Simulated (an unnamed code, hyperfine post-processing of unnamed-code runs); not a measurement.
# Li2FeCl4: isotropic lines and sites in a paramagnetic 7Li spectrum

Calculated values: DFT, PBEsol+U, plane-wave PAW, default files (PAW set soft_2), collinear spin, scalar-relativistic (unnamed code), contact and point-dipole shifts scaled to 340 K with Θ = 0 K (a pure Curie law); spin-only moments, above the ordering temperature.

```xyz
14
Lattice="-3.6921 3.7151 5.1584 3.6921 -3.7151 5.1584 3.6921 3.7151 -5.1584" Properties=species:S:1:pos:R:3 pbc="T T T"
Fe    3.6921    0.0000    0.0000
Fe    0.0000    0.0000    5.1584
Cl    0.0000    0.1091    2.7300
Cl    0.0000    3.6060    2.7300
Cl    1.7122    1.8575    5.1587
Cl   -1.7122    1.8575    5.1587
Cl    3.6921    3.6060    2.4284
Cl    3.6921    0.1091    2.4284
Cl    1.9800    1.8575   -0.0003
Cl    5.4043    1.8575   -0.0003
Li    0.0000    5.5726    1.4094
Li    3.6921   -1.8575    3.7489
Li   -1.8461    1.8575    2.5792
Li    1.8461    1.8575    2.5792
```

7Li MAS at 11.7 T (193.6 MHz), 30 kHz, 340 K; contact and dipolar shift alone, no orbital or quadrupolar part; lines under 1.5 % of the strongest are left out. Lines of the NMR spectrum (strongest = 100):

```
position (ppm)  intensity
        -809.1        2.5
        -654.1        6.6
        -499.2         14
        -344.2         19
        -189.3         19
        -130.8        2.6
         -34.3         23
          24.2         16
         120.6         25
         179.1         35
         275.6         21
         334.1        100
         430.5         16
         489.0         55
         585.5         12
         644.0        8.1
         740.4         12
         895.3         12
        1050.3         14
        1205.2         11
        1360.2        6.2
        1515.1        2.7
```

**Question.** Which lines are isotropic ones rather than spinning sidebands, and which Li atoms give them?

Sidebands are spaced by 155 ppm (the spinning rate over the resonance of 193.6 MHz). An isotropic line need not be the tallest: it is the area-weighted centre of its own family of sidebands, and the one that stays put when the rate is changed. Isotropic shifts: 334 ppm for atom 11 and the 1 atom equivalent to it (6 Fe through links of 121 to 124° (6)), reduced anisotropy -341 ppm; 276 ppm for atom 13 and the 1 atom equivalent to it (4 Fe through links of 92 to 95° (8)), reduced anisotropy 1218 ppm. The families' total areas stand as 1:1; where areas are equal the match rests on the calculation.

The run (unnamed code, SCF and fields at the nuclei, PBEsol+U, spin-polarised, Li2FeCl4, 14 atoms, k-mesh 5×5×5, cutoff 420 eV) took 27 s on 4 threads of Intel Xeon 6975P-C (Granite Rapids), shared host.

[Logs are printed without paths, hosts, clocks, repeated set-up lines and the standing remarks that a program may print on its own settings, such as how far it seeks lower states.]

[Hosts, paths, dates, database ids (printed as entryN), source tags and the programs' standing remarks are cut or masked in the printed files.]
